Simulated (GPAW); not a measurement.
# Core-hole calculation of the Ge K edge in Ge (Germanium, Fd-3m), part 2 of 3

How does the Ge K edge of Ge (Germanium, Fd-3m) move when the bonds are compressed or stretched?

GPAW 26.7.0; X-ray absorption from dipole matrix elements to empty bands, plane-wave PAW PBE.

So far. Step 2 (The field without a hole): The mesh shows a gap of only 0.09 eV, so the system is treated as a metal and the core electron is put at the Fermi level (neutral cell).

## Step 4: Spectrum with XCH, Ge atom 1

The holes are 5.7 Å apart. In GPAW the data set carries the hole's charge, so charge=0 means a charged cell and charge=-1 a neutral one. The excited electron is kept in the cell, where it fills the lowest empty states and screens the hole. After the field has converged, empty bands are computed with the density fixed and the dipole matrix elements are summed.

The absorber has 4 Ge at 2.45 Å (tetrahedral, site symmetry -43m).

Contents of xas.py:

```python
import numpy as np
from ase import Atoms
from ase.parallel import parprint, paropen
from gpaw import GPAW, PW, FermiDirac, Mixer, MixerDif, setup_paths
from gpaw.test import gen
setup_paths.insert(0, '.')
gen('Ge', name='fch1s', xcname='PBE', corehole=(1, 0, 1), write_xml=True)
from gpaw.mpi import world
world.barrier()

atoms = Atoms('Ge8',
    cell=[[0, 0, 5.65782],
     [5.65782, 0, 0],
     [0, 5.65782, 0]],
    scaled_positions=[[0.75, 0.75, 0.75],
     [0.75, 0.25, 0.25],
     [0.25, 0.25, 0.75],
     [0.25, 0.75, 0.25],
     [0.5, 0.5, 0.5],
     [0.5, 0, 0],
     [0, 0, 0.5],
     [0, 0.5, 0]],
    pbc=True)
atoms.calc = calc = GPAW(legacy_gpaw=True, mode=PW(430, force_complex_dtype=True), xc='PBE', setups={0: 'fch1s'},
    kpts={'size': (3, 3, 3), 'gamma': True}, occupations=FermiDirac(0.1),
    charge=-1, mixer=Mixer(0.1, 5, 50), maxiter=150,
    convergence={'density': 0.0001, 'eigenstates': 1e-6}, txt='scf.txt')
energy = atoms.get_potential_energy() + calc.get_reference_energy()
ef = calc.get_fermi_level()
out = dict(energy=energy, fermi=ef, forces=atoms.get_forces().tolist())
parprint(f'all-electron energy {energy:.4f} eV, Fermi level {ef:.4f} eV')
ev = np.array([[calc.get_eigenvalues(k, s) for k in range(len(calc.get_ibz_k_points()))] for s in range(calc.get_number_of_spins())])
out['homo'], out['lumo'], out['counts'] = ev[ev < ef].max(), ev[ev > ef].min(), sorted(set((ev < ef).sum((0, 2)).tolist()))
out['filled'] = (ev[:, 0] < ef).sum(1).tolist()

from ase.units import Ha
from gpaw.xas import dipole_matrix_elements
nb = int(calc.get_number_of_electrons() / 2) + 111
top, nb = nb, nb + 8 + nb // 12
nscf = calc.fixed_density(kpts={'size': (4, 4, 4), 'gamma': True}, nbands=nb,
    convergence={'bands': top, 'eigenstates': 5e-3}, maxiter=60, txt='nscf.txt')
cell = atoms.cell.array
ops = [cell.T @ U.T @ np.linalg.inv(cell.T) for U in nscf.wfs.kd.symmetry.op_scc]
E = np.arange(-6, 34, 0.1)
fwhm = np.interp(E, [4, 25], [1.96, 3.5])
Y, X, zero, highest = 0, 0, 1e9, 1e9
for spin in range(nscf.get_number_of_spins()):
    wfs = nscf.wfs
    mine = wfs.bd.get_slice()  # this rank's bands
    A = dipole_matrix_elements(wfs.setups[0])
    eps = np.zeros((wfs.kd.nibzkpts, nb))
    d = np.zeros((3, A.shape[1], wfs.kd.nibzkpts, nb), complex)
    for kpt in wfs.kpt_u:
        if kpt.s == spin and 0 in kpt.P_ani:
            eps[kpt.k, mine] = kpt.eps_n * Ha
            d[:, :, kpt.k, mine] = (kpt.weight * wfs.nspins / 2) ** 0.5 * np.inner(A, kpt.P_ani[0])
    world.sum(eps)
    world.sum(d)
    T = np.einsum('amkn,bmkn->abkn', d, d.conj()).real
    T = sum(np.einsum('ai,ijkn,bj->abkn', R, T, R) for R in ops) / len(ops)
    empty = eps > ef
    zero, highest = min(zero, eps[empty].min()), min(highest, eps[:, top - 1].min())
    lines = [(eps, T, empty)] if spin == 0 else lines + [(eps, T, empty)]
for eps, T, empty in lines:
    f = np.einsum('aakn->akn', T).reshape(3, -1)
    x = eps.ravel() - zero
    w = np.interp(x, E, fwhm) / 2.35482
    g = np.exp(-0.5 * ((E[:, None] - x) / w) ** 2) / (w * (2 * np.pi) ** 0.5)
    Y = Y + (f * empty.ravel()) @ g.T
    X = X + (f * ~empty.ravel()) @ g.T
out.update(E=E.round(2).tolist(), xas=Y.tolist(), xes=X.tolist(), zero=zero, valid=highest - zero, nk=len(eps), nb=nb)
for i in range(0, len(E), 10):
    parprint(f'{E[i]:7.2f}', *(f'{v:10.3e}' for v in Y[:, i]))
import json
with paropen('out.json', 'w') as f:
    json.dump(out, f)
```

The run is started by

```sh
OMP_NUM_THREADS=1 mpirun -n 4 gpaw python xas.py
```

Numbers of over 12 decimals in the logs are rounded to 6 here.

The program printed:

```text
Input parameters:
  charge: -1
  convergence: {density: 0.0001,
                eigenstates: 1e-06}
  kpts: {gamma: True,
         size: (3, 3, 3)}
  maxiter: 150
  mixer: {backend: pulay,
          beta: 0.1,
          method: separate,
          nmaxold: 5,
          weight: 50}
  mode: {ecut: 430.0,
         force_complex_dtype: True,
         name: pw}
  occupations: {fixmagmom: False,
                name: fermi-dirac,
                width: 0.1}
  setups: {0: fch1s}
  xc: PBE

Initialize ...

[... PAW data sets ...]

Reference energy: -445634.088628  # eV

Spin-paired calculation

[... convergence settings ...]
Symmetries present (total): 6
  [... symmetry matrices ...]

27 k-points: 3 x 3 x 3 Monkhorst-Pack grid
6 k-points in the irreducible part of the Brillouin zone
       k-points in crystal coordinates                weights
   0:     0.00000000    0.00000000    0.00000000          1/27
   1:     0.33333333    0.00000000   -0.33333333          6/27
   2:     0.33333333    0.00000000    0.00000000          6/27
   3:     0.33333333    0.33333333   -0.33333333          6/27
   4:     0.33333333    0.33333333    0.00000000          6/27
   5:     0.33333333    0.33333333    0.33333333          2/27

Wave functions: Plane wave expansion
  Cutoff energy: 430.000 eV
  Number of coefficients (min, max): 3659, 3743
  Pulay-stress correction: 0.000000 eV/Ang^3 (de/decut=0.000000)
  Using FFTW library
  Wavefunction extrapolation:
    Improved wavefunction reuse through dual PAW basis

Occupation numbers: Fermi-Dirac:
  width: 0.1000  # eV

Eigensolver
   Davidson(niter=2)

Densities:
  Coarse grid: 28*28*28 grid
  Fine grid: 56*56*56 grid
  Total Charge: 0.000000

Density mixing:
  Method: separate
  Backend: pulay
  Linear mixing parameter: 0.1
  old densities: 5
  Width of damping distribution: 1.1
  Damping of long wavelength oscillations: 50

[... Hamiltonian set-up ...]
Number of atoms: 8
Number of atomic orbitals: 32
Number of bands in calculation: 24
Number of valence electrons: 33
Bands to converge: occupied

... initialized

Initializing position-dependent things.

Density initialized from atomic densities
Creating initial wave functions:
  24 bands from LCAO basis set

                    Ge
           Ge
                Ge
             Ge
       Ge
                  Ge
         Ge
              Ge

Atomic positions and initial magnetic moments

Positions:
   0 Ge     4.243365    4.243365    4.243365    ( 0.0000,  0.0000,  0.0000)
   1 Ge     1.414455    1.414455    4.243365    ( 0.0000,  0.0000,  0.0000)
   2 Ge     1.414455    4.243365    1.414455    ( 0.0000,  0.0000,  0.0000)
   3 Ge     4.243365    1.414455    1.414455    ( 0.0000,  0.0000,  0.0000)
   4 Ge     2.828910    2.828910    2.828910    ( 0.0000,  0.0000,  0.0000)
   5 Ge     0.000000    0.000000    2.828910    ( 0.0000,  0.0000,  0.0000)
   6 Ge     0.000000    2.828910    0.000000    ( 0.0000,  0.0000,  0.0000)
   7 Ge     2.828910    0.000000    0.000000    ( 0.0000,  0.0000,  0.0000)

Unit cell:
           periodic     x           y           z      points  spacing
  1. axis:    yes    0.000000    0.000000    5.657820    28     0.2021
  2. axis:    yes    5.657820    0.000000    0.000000    28     0.2021
  3. axis:    yes    0.000000    5.657820    0.000000    28     0.2021

  Lengths:   5.657820   5.657820   5.657820
  Angles:   90.000000  90.000000  90.000000

Effective grid spacing dv^(1/3) = 0.2021

iter:   1   -46.788475
iter:   2   -45.775257   -1.95  -0.80
iter:   3   -44.940706   -1.44  -0.88
iter:   4   -44.905216   -2.88  -1.10
iter:   5   -44.882714   -3.07  -1.38
iter:   6   -44.882830   -3.68  -2.25
iter:   7   -44.881924c  -4.35  -2.40
iter:   8   -44.881732c  -5.36  -2.65
iter:   9   -44.881549c  -4.58  -2.72
iter:  10   -44.881486c  -6.04c -3.14
iter:  11   -44.881484c  -7.20c -3.79
iter:  12   -44.881481c  -7.39c -3.83
iter:  13   -44.881480c  -7.81c -4.02c

Converged after 13 iterations.

Dipole moment: (0.078183, 0.078183, 0.078183) |e|*Ang

Energy contributions relative to reference atoms: (reference = -445634.088628)

Kinetic:       +125.360662
Potential:     -115.516158
External:        +0.000000
XC:             -54.687292
Entropy (-ST):   -0.055575
Local:           -0.010905
SIC:             +0.000000
--------------------------
Free energy:    -44.909267
Extrapolated:   -44.881480

Showing only first 2 kpts
 Kpt  Band  Eigenvalues  Occupancy
  0    14      5.73702    1.99869
  0    15      5.73704    1.99869
  0    16      5.73704    1.99869
  0    17      6.59383    0.44951

  1    14      3.63359    2.00000
  1    15      5.10316    2.00000
  1    16      7.07915    0.00451
[...]
Fermi level: 6.47002

No gap
No difference between direct/indirect transitions

Forces in eV/Ang:
  0 Ge   -0.00029   -0.00029   -0.00029
  1 Ge    0.00016    0.00016   -0.00017
  2 Ge    0.00016   -0.00017    0.00016
  3 Ge   -0.00017    0.00016    0.00016
  4 Ge   -0.28132   -0.28132   -0.28132
  5 Ge    0.28137    0.28137   -0.28136
  6 Ge    0.28137   -0.28136    0.28137
  7 Ge   -0.28136    0.28137    0.28137
Scalar-relativistic atomic PBE calculation for Ge (Germanium, Z=32)
Core hole in 1s state (1s occupation: 1.0)
600 radial gridpoints.
|------------------------------------------------|
|------------------------------------------------|
[... the atom generator's iteration count ...]

Energy contributions:
-------------------------
Kinetic:    +1713.746701
XC:           -69.814674
Potential:  -3332.586314
-------------------------
Total:      -1688.654287

state      eigenvalue         ekin         rmax
-----------------------------------------------
1s^1.0 :  -416.879687   525.010411        0.031
2s^2.0 :   -53.886163   104.340762        0.173
2p^6.0 :   -48.156408   102.902326        0.137
3s^2.0 :    -7.191031    24.157194        0.528
3p^6.0 :    -5.260856    22.047522        0.522
3d^10.0:    -1.872659    17.140986        0.476
4s^2.0 :    -0.845500     3.179365        1.614
4p^2.0 :    -0.491959     2.136350        1.903
-----------------------------------------------
(units: Bohr and Hartree)

Generating PAW setup
Kinetic energy of the core from tauc = 1720.269442
Cutoffs:
rc(s)=1.900
rc(p)=1.900
rc(d)=1.900
rc(vbar)=1.710
rc(comp)=1.900
rc(nct)=1.900

Kinetic energy of the core states: 1703.115271
Charge: 1.0
Core electrons: 27.0
Valence electrons: 4.0
Pseudo-core charge: 1.583974
Shape function alpha=2.770
Pseudo-electron charge 5.962173
state    eigenvalue         norm
--------------------------------
4s(2) :    -0.845500     1.164902
*s    :     0.154500
4p(2) :    -0.491959     1.024197
*p    :     0.508041
*d    :     0.000000
--------------------------------

Diagonalizing with gridspacing h=0.050

state   all-electron     PAW
-------------------------------
4s:      -0.845500    -0.845875
4p:      -0.491959    -0.492291
*d:                   -0.121656
*f:                   -0.021492
-------------------------------
all-electron energy -445678.9701 eV, Fermi level 6.4700 eV
[...]
31.00  8.567e-08  8.567e-08  8.567e-08
  32.00  8.540e-08  8.540e-08  8.540e-08
  33.00  8.567e-08  8.567e-08  8.567e-08
```

It took 19 s on 4 MPI ranks of Intel Xeon 6975P-C (Granite Rapids), shared host; peak memory 0.25 GiB.

The Ge K spectrum, Ge atom 1, excited-electron core hole (neutral cell) (energy from the lowest empty level; intensity scaled to a mean of 1 over the first 20 eV):

```csv
E (eV),intensity
-2.0,0.01
-1.5,0.05
-1.0,0.14
-0.5,0.34
0.0,0.64
0.5,0.94
1.0,1.16
1.5,1.26
2.0,1.32
2.5,1.44
3.0,1.58
3.5,1.63
4.0,1.54
4.5,1.34
5.0,1.15
5.5,1.08
6.0,1.10
6.5,1.13
7.0,1.09
7.5,1.00
8.0,0.95
8.5,0.99
9.0,1.07
9.5,1.13
10.0,1.14
10.5,1.11
11.0,1.07
11.5,1.02
12.0,0.96
12.5,0.89
13.0,0.79
13.5,0.70
14.0,0.64
14.5,0.61
15.0,0.61
15.5,0.64
16.0,0.69
16.5,0.74
17.0,0.77
17.5,0.79
18.0,0.79
18.5,0.78
19.0,0.77
19.5,0.77
20.0,0.78
20.5,0.80
21.0,0.81
21.5,0.81
22.0,0.80
22.5,0.79
23.0,0.79
23.5,0.80
24.0,0.84
24.5,0.89
25.0,0.93
25.5,0.96
26.0,0.97
26.5,0.94
27.0,0.89
27.5,0.83
28.0,0.77
28.5,0.72
```

Main maxima below 28 eV (height): 3.4 eV (1.63), 6.4 eV (1.13), 9.8 eV (1.14) and 25.8 eV (0.97). A K edge sees empty p states on the absorber.

The energy difference (zero at 11138 eV) isn't read as a photon energy: for so heavy an absorber the terms left out (the hole's spin, the functional's error) amount to tens of eV or more.

## Step 5: Reference energy of the supercell

The cell changes for the next run, so it gets a reference energy of its own.

The cell differs from the one that the last finished run ended in (a 5.658 → 5.542 Å, b 5.658 → 5.542 Å, c 5.658 → 5.542 Å).

Contents of scf.py:

```python
import numpy as np
from ase import Atoms
from ase.parallel import parprint, paropen
from gpaw import GPAW, PW, FermiDirac, Mixer, MixerDif, setup_paths
from gpaw.test import gen
setup_paths.insert(0, '.')
gen('Ge', name='nch1s', xcname='PBE', corehole=(1, 0, 0), write_xml=True)
from gpaw.mpi import world
world.barrier()

atoms = Atoms('Ge8',
    cell=[[0, 0, 5.54232188],
     [5.54232188, 0, 0],
     [0, 5.54232188, 0]],
    scaled_positions=[[0.75, 0.75, 0.75],
     [0.75, 0.25, 0.25],
     [0.25, 0.25, 0.75],
     [0.25, 0.75, 0.25],
     [0.5, 0.5, 0.5],
     [0.5, 0, 0],
     [0, 0, 0.5],
     [0, 0.5, 0]],
    pbc=True)
atoms.calc = calc = GPAW(legacy_gpaw=True, mode=PW(430, force_complex_dtype=True), xc='PBE', setups={0: 'nch1s'},
    kpts={'size': (3, 3, 3), 'gamma': True}, occupations=FermiDirac(0.1),
    charge=0, mixer=Mixer(0.1, 5, 50), maxiter=150,
    convergence={'density': 0.0001, 'eigenstates': 1e-6}, txt='scf.txt')
energy = atoms.get_potential_energy() + calc.get_reference_energy()
ef = calc.get_fermi_level()
out = dict(energy=energy, fermi=ef, forces=atoms.get_forces().tolist())
parprint(f'all-electron energy {energy:.4f} eV, Fermi level {ef:.4f} eV')
ev = np.array([[calc.get_eigenvalues(k, s) for k in range(len(calc.get_ibz_k_points()))] for s in range(calc.get_number_of_spins())])
out['homo'], out['lumo'], out['counts'] = ev[ev < ef].max(), ev[ev > ef].min(), sorted(set((ev < ef).sum((0, 2)).tolist()))
out['filled'] = (ev[:, 0] < ef).sum(1).tolist()
import json
with paropen('out.json', 'w') as f:
    json.dump(out, f)
```

The run is started by

```sh
OMP_NUM_THREADS=1 mpirun -n 4 gpaw python scf.py
```

The program printed:

```text
Input parameters:
  convergence: {density: 0.0001,
                eigenstates: 1e-06}
  kpts: {gamma: True,
         size: (3, 3, 3)}
  maxiter: 150
  mixer: {backend: pulay,
          beta: 0.1,
          method: separate,
          nmaxold: 5,
          weight: 50}
  mode: {ecut: 430.0,
         force_complex_dtype: True,
         name: pw}
  occupations: {fixmagmom: False,
                name: fermi-dirac,
[...]
4s(2) :    -0.430924     1.107261
*s    :     0.569076
4p(2) :    -0.143178     1.010051
*p    :     0.856822
*d    :     0.000000
--------------------------------

Diagonalizing with gridspacing h=0.050

state   all-electron     PAW
-------------------------------
4s:      -0.430924    -0.431199
4p:      -0.143178    -0.143361
*d:                    0.031896
*f:                    0.067241
-------------------------------
all-electron energy -456816.4498 eV, Fermi level 6.8817 eV
[key lines of the parts left out:]
Converged after 16 iterations.
Dipole moment: (0.000004, 0.000004, 0.000004) |e|*Ang
Free energy:    -35.356471
Fermi level: 6.88171
```

Elapsed: 5.7 s, on 4 MPI ranks; peak memory 0.18 GiB.

Reference energy: -456816.450 eV with the cores included.

## Step 6: Spectrum with XCH, Ge atom 1

Shorter bonds are expected to push antibonding states and scattering resonances up, and longer ones down; the cell is scaled to test that.

Changed against the first core-hole run: volume scale from 1 to 0.94.

xas.py, as its differences from that of step 4:

```diff
@@ -11,5 +11,5 @@
 atoms = Atoms('Ge8',
-    cell=[[0, 0, 5.65782],
-     [5.65782, 0, 0],
-     [0, 5.65782, 0]],
+    cell=[[0, 0, 5.54232188],
+     [5.54232188, 0, 0],
+     [0, 5.54232188, 0]],
     scaled_positions=[[0.75, 0.75, 0.75],
@@ -37,3 +37,3 @@
 from gpaw.xas import dipole_matrix_elements
-nb = int(calc.get_number_of_electrons() / 2) + 111
+nb = int(calc.get_number_of_electrons() / 2) + 104
 top, nb = nb, nb + 8 + nb // 12
```

The run is started by

```sh
OMP_NUM_THREADS=1 mpirun -n 4 gpaw python xas.py
```

The program printed:

```text
Input parameters:
  charge: -1
  convergence: {density: 0.0001,
                eigenstates: 1e-06}
  kpts: {gamma: True,
         size: (3, 3, 3)}
  maxiter: 150
  mixer: {backend: pulay,
          beta: 0.1,
          method: separate,
          nmaxold: 5,
          weight: 50}
  mode: {ecut: 430.0,
         force_complex_dtype: True,
         name: pw}
  occupations: {fixmagmom: False,
[...]
*p    :     0.508041
*d    :     0.000000
--------------------------------

Diagonalizing with gridspacing h=0.050

state   all-electron     PAW
-------------------------------
4s:      -0.845500    -0.845875
4p:      -0.491959    -0.492291
*d:                   -0.121656
*f:                   -0.021492
-------------------------------
all-electron energy -445678.3834 eV, Fermi level 7.1133 eV
[...]
32.00  8.433e-08  8.433e-08  8.433e-08
  33.00  8.266e-08  8.266e-08  8.266e-08
[key lines of the parts left out:]
Converged after 15 iterations.
Dipole moment: (0.087445, 0.087436, 0.087445) |e|*Ang
Free energy:    -44.329607
Fermi level: 7.11326
```

The job ended after 19 s (4 MPI ranks; peak memory 0.25 GiB; 73 s of CPU time).

```csv
E (eV),first run,this run
-2.0,0.01,0.01
-1.0,0.14,0.10
0.0,0.64,0.52
1.0,1.16,1.06
2.0,1.32,1.25
3.0,1.58,1.47
4.0,1.54,1.54
5.0,1.15,1.18
6.0,1.10,1.04
7.0,1.09,1.14
8.0,0.95,0.99
9.0,1.07,1.00
10.0,1.14,1.13
11.0,1.07,1.10
12.0,0.96,1.05
13.0,0.79,0.94
14.0,0.64,0.76
15.0,0.61,0.65
16.0,0.69,0.65
17.0,0.77,0.72
18.0,0.79,0.78
19.0,0.77,0.78
20.0,0.78,0.76
21.0,0.81,0.78
22.0,0.80,0.80
23.0,0.79,0.78
24.0,0.84,0.76
25.0,0.93,0.83
26.0,0.97,0.96
27.0,0.89,1.01
28.0,0.77,0.94
```

The scaled spectrum changes by 7 % r.m.s. The highest intensity below 24 eV goes from 3.4 eV (1.63) to 3.6 eV (1.57).

The photon energy of the zero moves by +0.14 eV.

## Step 7: Supercell without a hole, the energy reference

The cell changes for the next run, so it gets a reference energy of its own.

The cell differs from the one that the last finished run ended in (a 5.542 → 5.601 Å, b 5.542 → 5.601 Å, c 5.542 → 5.601 Å).

scf.py, as its differences from that of step 5:

```diff
@@ -11,5 +11,5 @@
 atoms = Atoms('Ge8',
-    cell=[[0, 0, 5.54232188],
-     [5.54232188, 0, 0],
-     [0, 5.54232188, 0]],
+    cell=[[0, 0, 5.6006664],
+     [5.6006664, 0, 0],
+     [0, 5.6006664, 0]],
     scaled_positions=[[0.75, 0.75, 0.75],
```

The run is started by

```sh
OMP_NUM_THREADS=1 mpirun -n 4 gpaw python scf.py
```

The program printed:

```text
Input parameters:
  convergence: {density: 0.0001,
                eigenstates: 1e-06}
  kpts: {gamma: True,
         size: (3, 3, 3)}
  maxiter: 150
  mixer: {backend: pulay,
          beta: 0.1,
          method: separate,
          nmaxold: 5,
          weight: 50}
  mode: {ecut: 430.0,
         force_complex_dtype: True,
         name: pw}
  occupations: {fixmagmom: False,
                name: fermi-dirac,
[...]
4s(2) :    -0.430924     1.107261
*s    :     0.569076
4p(2) :    -0.143178     1.010051
*p    :     0.856822
*d    :     0.000000
--------------------------------

Diagonalizing with gridspacing h=0.050

state   all-electron     PAW
-------------------------------
4s:      -0.430924    -0.431199
4p:      -0.143178    -0.143361
*d:                    0.031896
*f:                    0.067241
-------------------------------
all-electron energy -456816.7189 eV, Fermi level 6.4955 eV
[key lines of the parts left out:]
Converged after 12 iterations.
Dipole moment: (-0.000000, -0.000000, -0.000000) |e|*Ang
Free energy:    -35.627292
Fermi level: 6.49552
```

It took 5 s on 4 MPI ranks; peak memory 0.17 GiB; 19 s of CPU time.

Reference energy: -456816.719 eV with the cores included.

(Part 2 of 3 ends here.)

[Banner, clock and machine lines of the logs are left out without a mark of their own.]

[Logs are printed without paths, hosts, clocks, repeated set-up lines and the standing remarks that a program may print on its own settings, such as how far it seeks lower states.]

[Hosts, paths, dates, database ids (printed as entryN), source tags and the programs' standing remarks are cut or masked in the printed files.]

[Lists of maxima count a maximum above −3 eV only where it reaches 4 % of the highest in the window and stands out from its surroundings by 2 % of it (1.5 % where it reaches 55 %); shoulders and weaker maxima are passed over, and of the rest the first, up to two pre-edge ones and the few strongest are named.]
